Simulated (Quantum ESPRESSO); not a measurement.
**SrFeO3: which magnetic order is lowest**

Does SrFeO3 prefer parallel or opposed moments, or none?

Method: PBEsol; plane waves with GBRV 1.5 PBEsol potentials, no spin-orbit coupling, in Quantum ESPRESSO 7.5.

**Measured values to reproduce.**

For SrFeO3, cubic perovskite (floating-zone crystal annealed at 5 kbar oxygen, 2 K), “Neutron diffraction study of spin and charge ordering in SrFeO(3-delta)” (2012, arxiv:1207.0921) gives, by single-crystal neutron diffraction: moment (ordered Fe4+ moment in helical phase I) 2.96 ± 0.012 μB.

## Step 1: Set-up

The structure is cubic, space group Pm-3m (No. 221). The conventional cell has a = 3.829 Å, b = 3.829 Å, c = 3.829 Å, α = 90.00°, β = 90.00°, γ = 90.00°. Sr has 12 O at 2.71 Å nearest. Fe has 6 O at 1.91 Å nearest. Nearest to O lie 2 Fe at 1.91 Å and 4 Sr at 2.71 Å. Farther neighbours and most contacts between anions are not listed.

The cell comes from Materials Project 2023-11-01, a database of computed structures, and need not be the stable phase.

## Step 2: Run 1 (ferro +)

The signs are those of the starting moments on the seeded atoms, the atoms that are given a moment.

Contents of pw.in:

```
&CONTROL
  calculation = 'scf'
  prefix = 'pwscf'
  outdir = './tmp'
  pseudo_dir = './pseudo'
  disk_io = 'nowf'
/
&SYSTEM
  ibrav = 0
  celldm(1) = 8
  nat = 5
  ntyp = 3
  ecutwfc = 40
  ecutrho = 280
  nbnd = 33
  occupations = 'smearing'
  smearing = 'fd'
  degauss = 0.00367493
  nspin = 2
  starting_magnetization(1) = 0
  starting_magnetization(2) = 0.25
  starting_magnetization(3) = 0
/
&ELECTRONS
  conv_thr = 1d-08
  electron_maxstep = 150
  mixing_beta = 0.3
/
ATOMIC_SPECIES
Sr     87.6200 sr_pbesol_v1.uspp.F.UPF
Fe     55.8450 fe_pbesol_v1.5.uspp.F.UPF
O      15.9990 o_pbesol_v1.2.uspp.F.UPF
CELL_PARAMETERS alat
   0.9044261814408    0.0000000000000    0.0000000000000
   0.0000000000000    0.9044261814408    0.0000000000000
   0.0000000000000    0.0000000000000    0.9044261814408
ATOMIC_POSITIONS crystal
Sr      0.0000000000    0.0000000000    0.0000000000
Fe      0.5000000000    0.5000000000    0.5000000000
O       0.0000000000    0.5000000000    0.5000000000
O       0.5000000000    0.0000000000    0.5000000000
O       0.5000000000    0.5000000000    0.0000000000
K_POINTS automatic
6 6 6 0 0 0
```

Started as:

```console
> OMP_NUM_THREADS=1 mpirun -n 4 pw.x -nk 4 -in pw.in > pw.out
```

Log:

```text
Program PWSCF v.7.5 starts

     Message from routine setup:
     using ibrav=0 with symmetry is DISCOURAGED, use correct ibrav instead

     K-points division:     npool     =       4
     Subspace diagonalization in iterative solution of the eigenvalue problem:

     G-vector sticks info
     --------------------
     sticks:   dense  smooth     PW     G-vecs:    dense   smooth      PW
     Sum        1177     673    213                30047    13037    2301

     Using Slab Decomposition

     bravais-lattice index     =            0
     lattice parameter (alat)  =       8.0000  a.u.
     unit-cell volume          =     378.7820 (a.u.)^3
     number of atoms/cell      =            5
     number of atomic types    =            3
     number of electrons       =        44.00
     number of Kohn-Sham states=           33
     kinetic-energy cutoff     =      40.0000  Ry
     charge density cutoff     =     280.0000  Ry
     scf convergence threshold =      1.0E-08
     mixing beta               =       0.3000
     number of iterations used =            8  plain     mixing
     Exchange-correlation= SLA  PW   PSX  PSC
                           (   1   4  10   8   0   0   0)

     celldm(1)=   8.000000  celldm(2)=   0.000000  celldm(3)=   0.000000
     celldm(4)=   0.000000  celldm(5)=   0.000000  celldm(6)=   0.000000

     crystal axes: (cart. coord. in units of alat)
               a(1) = (   0.904426   0.000000   0.000000 )
               a(2) = (   0.000000   0.904426   0.000000 )
               a(3) = (   0.000000   0.000000   0.904426 )

     reciprocal axes: (cart. coord. in units 2 pi/alat)
               b(1) = (  1.105673  0.000000  0.000000 )
               b(2) = (  0.000000  1.105673  0.000000 )
               b(3) = (  0.000000  0.000000  1.105673 )

     PseudoPot. # 1 for Sr read from file:
     sr_pbesol_v1.uspp.F.UPF
     Pseudo is Ultrasoft + core correction, Zval = 10.0
     Generated by new atomic code, or converted to UPF format
     Using radial grid of  883 points,  6 beta functions with:
                l(1) =   0
                l(2) =   0
                l(3) =   1
                l(4) =   1
                l(5) =   2
                l(6) =   2
     Q(r) pseudized with  6 coefficients,  rinner =    1.400   1.400   1.400
                                                       1.400   1.400

     PseudoPot. # 2 for Fe read from file:
     fe_pbesol_v1.5.uspp.F.UPF
     Pseudo is Ultrasoft + core correction, Zval = 16.0
     Generated by new atomic code, or converted to UPF format
     Using radial grid of  861 points,  6 beta functions with:
                l(1) =   0
                l(2) =   0
                l(3) =   1
                l(4) =   1
                l(5) =   2
                l(6) =   2
     Q(r) pseudized with  8 coefficients,  rinner =    1.000   1.000   1.000
                                                       1.000   1.000

     PseudoPot. # 3 for O  read from file:
     o_pbesol_v1.2.uspp.F.UPF
     Pseudo is Ultrasoft + core correction, Zval =  6.0
     Generated by new atomic code, or converted to UPF format
     Using radial grid of  737 points,  5 beta functions with:
                l(1) =   0
                l(2) =   0
                l(3) =   1
                l(4) =   1
                l(5) =   2
     Q(r) pseudized with  8 coefficients,  rinner =    0.900   0.900   0.900
                                                       0.900   0.900

     atomic species   valence    mass     pseudopotential
     Sr               10.00    87.62000     Sr( 1.00)
     Fe               16.00    55.84500     Fe( 1.00)
     O                 6.00    15.99900     O ( 1.00)

     Starting magnetic structure
     atomic species   magnetization
     Sr              0.000
     Fe              0.250
     O               0.000

     48 Sym. Ops., with inversion, found

   Cartesian axes

     site n.     atom                  positions (alat units)
         1        Sr     tau(   1) = (   0.0000000   0.0000000   0.0000000  )
         2        Fe     tau(   2) = (   0.4522131   0.4522131   0.4522131  )
         3        O      tau(   3) = (   0.0000000   0.4522131   0.4522131  )
         4        O      tau(   4) = (   0.4522131   0.0000000   0.4522131  )
         5        O      tau(   5) = (   0.4522131   0.4522131   0.0000000  )

     number of k points=    20  Fermi-Dirac smearing, width (Ry)=  0.0037
                       cart. coord. in units 2pi/alat
        k(    1) = (   0.0000000   0.0000000   0.0000000), wk =   0.0046296
        k(    2) = (   0.0000000   0.0000000   0.1842789), wk =   0.0277778
        k(    3) = (   0.0000000   0.0000000   0.3685578), wk =   0.0277778
        k(    4) = (   0.0000000   0.0000000  -0.5528367), wk =   0.0138889
        k(    5) = (   0.0000000   0.1842789   0.1842789), wk =   0.0555556
        [... 15 further k-points ...]

     Dense  grid:    30047 G-vectors     FFT dimensions: (  40,  40,  40)

     Smooth grid:    13037 G-vectors     FFT dimensions: (  30,  30,  30)

     Check: negative core charge=   -0.000023
     Generating pointlists ...
     new r_m :   0.2638 (alat units)  2.1104 (a.u.) for type    1
     new r_m :   0.1865 (alat units)  1.4923 (a.u.) for type    2
     new r_m :   0.1865 (alat units)  1.4923 (a.u.) for type    3

     Initial potential from superposition of free atoms

     starting charge      42.9692, renormalised to      44.0000

     negative rho (up, down):  3.313E-02 3.314E-02
     Starting wfcs are   38 randomized atomic wfcs

     Self-consistent Calculation

     iteration #  1     ecut=    40.00 Ry     beta= 0.30
     Davidson diagonalization with overlap
     ethr =  1.00E-02,  avg # of iterations =  3.7

     negative rho (up, down):  3.288E-02 3.288E-02

     total energy              =    -416.96209720 Ry
     estimated scf accuracy    <       1.17981273 Ry

     total magnetization       =     3.98 Bohr mag/cell
     absolute magnetization    =     4.04 Bohr mag/cell

     iteration #  2     ecut=    40.00 Ry     beta= 0.30
     Davidson diagonalization with overlap
     ethr =  2.68E-03,  avg # of iterations =  2.0

     negative rho (up, down):  3.290E-02 3.288E-02

     total energy              =    -416.85460539 Ry
     estimated scf accuracy    <       3.54656627 Ry

     total magnetization       =     2.64 Bohr mag/cell
     absolute magnetization    =     2.66 Bohr mag/cell

     iteration #  3     ecut=    40.00 Ry     beta= 0.30
     Davidson diagonalization with overlap
     ethr =  2.68E-03,  avg # of iterations =  1.9

     negative rho (up, down):  3.304E-02 3.300E-02

     total energy              =    -417.25108906 Ry
     estimated scf accuracy    <       0.20350039 Ry

     total magnetization       =     3.80 Bohr mag/cell
     absolute magnetization    =     3.86 Bohr mag/cell

     [... further iterations left out ...]

     iteration # 10     ecut=    40.00 Ry     beta= 0.30
     Davidson diagonalization with overlap
     ethr =  2.31E-08,  avg # of iterations =  1.7

     negative rho (up, down):  3.380E-02 3.373E-02

     total energy              =    -417.26860231 Ry
     estimated scf accuracy    <       0.00000440 Ry

     total magnetization       =     3.49 Bohr mag/cell
     absolute magnetization    =     3.57 Bohr mag/cell

     iteration # 11     ecut=    40.00 Ry     beta= 0.30
     Davidson diagonalization with overlap
     ethr =  9.99E-09,  avg # of iterations =  1.5

     negative rho (up, down):  3.380E-02 3.373E-02

     total energy              =    -417.26860313 Ry
     estimated scf accuracy    <       0.00000015 Ry

     total magnetization       =     3.49 Bohr mag/cell
     absolute magnetization    =     3.57 Bohr mag/cell

     iteration # 12     ecut=    40.00 Ry     beta= 0.30
     Davidson diagonalization with overlap
     ethr =  3.37E-10,  avg # of iterations =  2.6

     negative rho (up, down):  3.380E-02 3.373E-02

     total energy              =    -417.26860321 Ry
     estimated scf accuracy    <       0.00000003 Ry

     total magnetization       =     3.49 Bohr mag/cell
     absolute magnetization    =     3.57 Bohr mag/cell

     iteration # 13     ecut=    40.00 Ry     beta= 0.30
     Davidson diagonalization with overlap
     ethr =  6.32E-11,  avg # of iterations =  2.0

     negative rho (up, down):  3.380E-02 3.373E-02

     Magnetic moment per site  (integrated on atomic sphere of radius R)
     atom   1 (R=0.264)  charge=  7.5298  magn=  0.0097
     atom   2 (R=0.187)  charge= 12.8524  magn=  2.6896
     atom   3 (R=0.187)  charge=  5.2430  magn=  0.1570
     atom   4 (R=0.187)  charge=  5.2430  magn=  0.1570
     atom   5 (R=0.187)  charge=  5.2430  magn=  0.1570

     End of self-consistent calculation

     [... lines left out ...]
     the Fermi energy is    10.9519 ev

!    total energy              =    -417.26860326 Ry
     estimated scf accuracy    <          1.1E-09 Ry
     smearing contrib. (-TS)   =      -0.00128532 Ry
     internal energy E=F+TS    =    -417.26731794 Ry

     The total energy is F=E-TS. E is the sum of the following terms:
     one-electron contribution =    -202.68906909 Ry
     hartree contribution      =     125.55048412 Ry
     xc contribution           =     -68.69766001 Ry
     ewald contribution        =    -271.43107296 Ry

     total magnetization       =     3.49 Bohr mag/cell
     absolute magnetization    =     3.56 Bohr mag/cell

     convergence has been achieved in  13 iterations

=------------------------------------------------------------------------------=
   JOB DONE.
=------------------------------------------------------------------------------=
```

Elapsed: 5.8 s, on 4 MPI ranks of AMD EPYC 9R45 (Zen 5), shared host; peak memory 0.41 GiB.

Spin moment in the atom's sphere by atom:

| atom | spin moment in the atom's sphere (μB) |
| --- | --- |
| Sr1 | 0.01 |
| Fe2 | 2.69 |
| O3 | 0.16 |
| O4 | 0.16 |
| O5 | 0.16 |

Numbers from this step:

| Quantity | Value |
| --- | --- |
| smearing term TS | 0.01749 eV |
| magnetization | 3.49 μB |
| absolute magnetization | 3.565 μB |
| final state | ferromagnetic |

## Step 3: Run 2 (antiferro q=(0,1/2,1/2) +−)

This order needs a doubled cell of 10 atoms. The wavevector q is in fractions of the reciprocal vectors of the crystal's primitive cell, as the cells of these inputs are built from it; moments change sign between cells as cos(2π q·R).

Contents of pw.in:

```
&CONTROL
  calculation = 'scf'
  prefix = 'pwscf'
  outdir = './tmp'
  pseudo_dir = './pseudo'
  disk_io = 'nowf'
/
&SYSTEM
  ibrav = 0
  celldm(1) = 8
  nat = 10
  ntyp = 4
  ecutwfc = 40
  ecutrho = 280
  nbnd = 58
  occupations = 'smearing'
  smearing = 'fd'
  degauss = 0.00367493
  nspin = 2
  starting_magnetization(1) = 0
  starting_magnetization(2) = 0.25
  starting_magnetization(3) = -0.25
  starting_magnetization(4) = 0
/
&ELECTRONS
  conv_thr = 2d-08
  electron_maxstep = 150
  mixing_beta = 0.3
/
ATOMIC_SPECIES
Sr     87.6200 sr_pbesol_v1.uspp.F.UPF
Fe1    55.8450 fe_pbesol_v1.5.uspp.F.UPF
Fe2    55.8450 fe_pbesol_v1.5.uspp.F.UPF
O      15.9990 o_pbesol_v1.2.uspp.F.UPF
CELL_PARAMETERS alat
   0.9044261814408    0.0000000000000    0.0000000000000
   0.0000000000000    1.8088523628816    0.0000000000000
   0.0000000000000    0.9044261814408    0.9044261814408
ATOMIC_POSITIONS crystal
Sr      0.0000000000    0.0000000000    0.0000000000
Sr      0.0000000000    0.5000000000    0.0000000000
Fe1     0.5000000000    0.0000000000    0.5000000000
Fe2     0.5000000000    0.5000000000    0.5000000000
O       0.0000000000    0.0000000000    0.5000000000
O       0.0000000000    0.5000000000    0.5000000000
O       0.5000000000    0.7500000000    0.5000000000
O       0.5000000000    0.2500000000    0.5000000000
O       0.5000000000    0.2500000000    0.0000000000
O       0.5000000000    0.7500000000    0.0000000000
K_POINTS automatic
6 3 6 0 0 0
```

Log:

```text
[banner, memory and clock lines left out]
Program PWSCF v.7.5 starts

     Message from routine setup:
     using ibrav=0 with symmetry is DISCOURAGED, use correct ibrav instead

     bravais-lattice index     =            0
     lattice parameter (alat)  =       8.0000  a.u.
     unit-cell volume          =     757.5640 (a.u.)^3
     number of atoms/cell      =           10
     number of atomic types    =            4
     number of electrons       =        88.00
     number of Kohn-Sham states=           58
     kinetic-energy cutoff     =      40.0000  Ry
     charge density cutoff     =     280.0000  Ry
     scf convergence threshold =      2.0E-08
     mixing beta               =       0.3000
     number of iterations used =            8  plain     mixing
     Exchange-correlation= SLA  PW   PSX  PSC
                           (   1   4  10   8   0   0   0)

     celldm(1)=   8.000000  celldm(2)=   0.000000  celldm(3)=   0.000000
     celldm(4)=   0.000000  celldm(5)=   0.000000  celldm(6)=   0.000000

     crystal axes: (cart. coord. in units of alat)
               a(1) = (   0.904426   0.000000   0.000000 )
               a(2) = (   0.000000   1.808852   0.000000 )
               a(3) = (   0.000000   0.904426   0.904426 )

     reciprocal axes: (cart. coord. in units 2 pi/alat)
               b(1) = (  1.105673  0.000000  0.000000 )
               b(2) = (  0.000000  0.552837 -0.552837 )
               b(3) = (  0.000000  0.000000  1.105673 )

     PseudoPot. # 1 for Sr read from file:
     sr_pbesol_v1.uspp.F.UPF
     Pseudo is Ultrasoft + core correction, Zval = 10.0

     PseudoPot. # 2 for Fe read from file:
     fe_pbesol_v1.5.uspp.F.UPF
     Pseudo is Ultrasoft + core correction, Zval = 16.0

     PseudoPot. # 3 for Fe read from file:
     fe_pbesol_v1.5.uspp.F.UPF
     Pseudo is Ultrasoft + core correction, Zval = 16.0

     PseudoPot. # 4 for O  read from file:
     o_pbesol_v1.2.uspp.F.UPF
     Pseudo is Ultrasoft + core correction, Zval =  6.0

     atomic species   valence    mass     pseudopotential
     Sr               10.00    87.62000     Sr( 1.00)
     Fe1              16.00    55.84500     Fe( 1.00)
     Fe2              16.00    55.84500     Fe( 1.00)
     O                 6.00    15.99900     O ( 1.00)

     Starting magnetic structure
     atomic species   magnetization
     Sr              0.000
     Fe1             0.250
     Fe2            -0.250
     O               0.000

     16 Sym. Ops., with inversion, found ( 8 have fractional translation)

   Cartesian axes

     site n.     atom                  positions (alat units)
         1        Sr     tau(   1) = (   0.0000000   0.0000000   0.0000000  )
         2        Sr     tau(   2) = (   0.0000000   0.9044262   0.0000000  )
         3        Fe1    tau(   3) = (   0.4522131   0.4522131   0.4522131  )
         4        Fe2    tau(   4) = (   0.4522131   1.3566393   0.4522131  )
         5        O      tau(   5) = (   0.0000000   0.4522131   0.4522131  )
         6        O      tau(   6) = (   0.0000000   1.3566393   0.4522131  )
         7        O      tau(   7) = (   0.4522131   1.8088524   0.4522131  )
         8        O      tau(   8) = (   0.4522131   0.9044262   0.4522131  )
         9        O      tau(   9) = (   0.4522131   0.4522131   0.0000000  )
        10        O      tau(  10) = (   0.4522131   1.3566393   0.0000000  )

     number of k points=    24  Fermi-Dirac smearing, width (Ry)=  0.0037
                       cart. coord. in units 2pi/alat
        k(    1) = (   0.0000000   0.0000000   0.0000000), wk =   0.0092593
        k(    2) = (   0.0000000   0.0000000   0.1842789), wk =   0.0370370
        k(    3) = (   0.0000000   0.0000000   0.3685578), wk =   0.0370370
        k(    4) = (   0.0000000   0.0000000  -0.5528367), wk =   0.0092593
        k(    5) = (   0.0000000   0.1842789  -0.1842789), wk =   0.0370370
        [... 19 further k-points ...]

     Dense  grid:    59991 G-vectors     FFT dimensions: (  40,  80,  60)

     Smooth grid:    25957 G-vectors     FFT dimensions: (  30,  60,  45)

     Check: negative core charge=   -0.000023
     Generating pointlists ...
     new r_m :   0.2638 (alat units)  2.1104 (a.u.) for type    1
     new r_m :   0.1865 (alat units)  1.4923 (a.u.) for type    2
     new r_m :   0.1865 (alat units)  1.4923 (a.u.) for type    3
     new r_m :   0.1865 (alat units)  1.4923 (a.u.) for type    4

     Initial potential from superposition of free atoms

     starting charge      85.9384, renormalised to      88.0000

     negative rho (up, down):  6.602E-02 6.602E-02
     Starting wfcs are   76 randomized atomic wfcs

     Self-consistent Calculation

     iteration #  1     ecut=    40.00 Ry     beta= 0.30
     Davidson diagonalization with overlap
     ethr =  1.00E-02,  avg # of iterations =  2.0

     negative rho (up, down):  6.548E-02 6.548E-02

     total energy              =    -833.92133105 Ry
     estimated scf accuracy    <       2.30948846 Ry

     total magnetization       =    -0.00 Bohr mag/cell
     absolute magnetization    =     7.33 Bohr mag/cell

     iteration #  2     ecut=    40.00 Ry     beta= 0.30
     Davidson diagonalization with overlap
     ethr =  2.62E-03,  avg # of iterations =  2.0

     negative rho (up, down):  6.548E-02 6.548E-02

     total energy              =    -833.64039659 Ry
     estimated scf accuracy    <       7.51613347 Ry

     total magnetization       =     0.00 Bohr mag/cell
     absolute magnetization    =     3.98 Bohr mag/cell

     [... further iterations left out ...]

     iteration # 13     ecut=    40.00 Ry     beta= 0.30
     Davidson diagonalization with overlap
     ethr =  3.13E-10,  avg # of iterations =  3.8

     negative rho (up, down):  6.709E-02 6.709E-02

     total energy              =    -834.51764171 Ry
     estimated scf accuracy    <       0.00000012 Ry

     total magnetization       =     0.00 Bohr mag/cell
     absolute magnetization    =     6.61 Bohr mag/cell

     iteration # 14     ecut=    40.00 Ry     beta= 0.30
     Davidson diagonalization with overlap
     ethr =  1.33E-10,  avg # of iterations =  2.1

     negative rho (up, down):  6.709E-02 6.709E-02

     Magnetic moment per site  (integrated on atomic sphere of radius R)
     atom   1 (R=0.264)  charge=  7.5300  magn=  0.0000
     atom   2 (R=0.264)  charge=  7.5300  magn=  0.0000
     atom   3 (R=0.187)  charge= 12.8486  magn=  2.7831
     atom   4 (R=0.187)  charge= 12.8486  magn= -2.7831
     atom   5 (R=0.187)  charge=  5.2503  magn=  0.1453
     atom   6 (R=0.187)  charge=  5.2503  magn= -0.1453
     atom   7 (R=0.187)  charge=  5.2432  magn=  0.0000
     atom   8 (R=0.187)  charge=  5.2432  magn=  0.0000
     atom   9 (R=0.187)  charge=  5.2433  magn=  0.0000
     atom  10 (R=0.187)  charge=  5.2433  magn=  0.0000

     End of self-consistent calculation

     [... lines left out ...]
     the Fermi energy is    11.1482 ev

!    total energy              =    -834.51764178 Ry
     estimated scf accuracy    <       0.00000002 Ry
     smearing contrib. (-TS)   =      -0.00137416 Ry
     internal energy E=F+TS    =    -834.51626762 Ry

     The total energy is F=E-TS. E is the sum of the following terms:
     one-electron contribution =    -405.35925515 Ry
     hartree contribution      =     251.13624464 Ry
     xc contribution           =    -137.43111120 Ry
     ewald contribution        =    -542.86214591 Ry

     total magnetization       =     0.00 Bohr mag/cell
     absolute magnetization    =     6.61 Bohr mag/cell

     convergence has been achieved in  14 iterations
```

The job ended after 30 s (4 MPI ranks; peak memory 0.82 GiB; 2 min of CPU time).

Spin moment in the atom's sphere by atom:

| atom | spin moment in the atom's sphere (μB) |
| --- | --- |
| Sr1 | 0.00 |
| Sr2 | 0.00 |
| Fe3 | 2.78 |
| Fe4 | -2.78 |
| O5 | 0.15 |
| O6 | -0.15 |
| O7 | 0.00 |
| O8 | 0.00 |
| O9 | 0.00 |
| O10 | 0.00 |

Read from the output:

- smearing term TS: 0.01870 eV
- magnetization: 0 μB
- absolute magnetization: 6.612 μB
- final state: antiferromagnetic

(Part 1 of 2 ends here.)

[Logs and program files are shortened in this print: banners, set-up blocks, solver, clock and traceback lines can be left out without a mark of their own.]

[Logs are printed without paths, hosts, clocks, repeated set-up lines and the standing remarks that a program may print on its own settings, such as how far it seeks lower states.]

[Hosts, paths, dates, database ids (printed as entryN), source tags and the programs' standing remarks are cut or masked in the printed files.]

[Where a cell is said to come from a database of computed structures, the database is the Materials Project.]
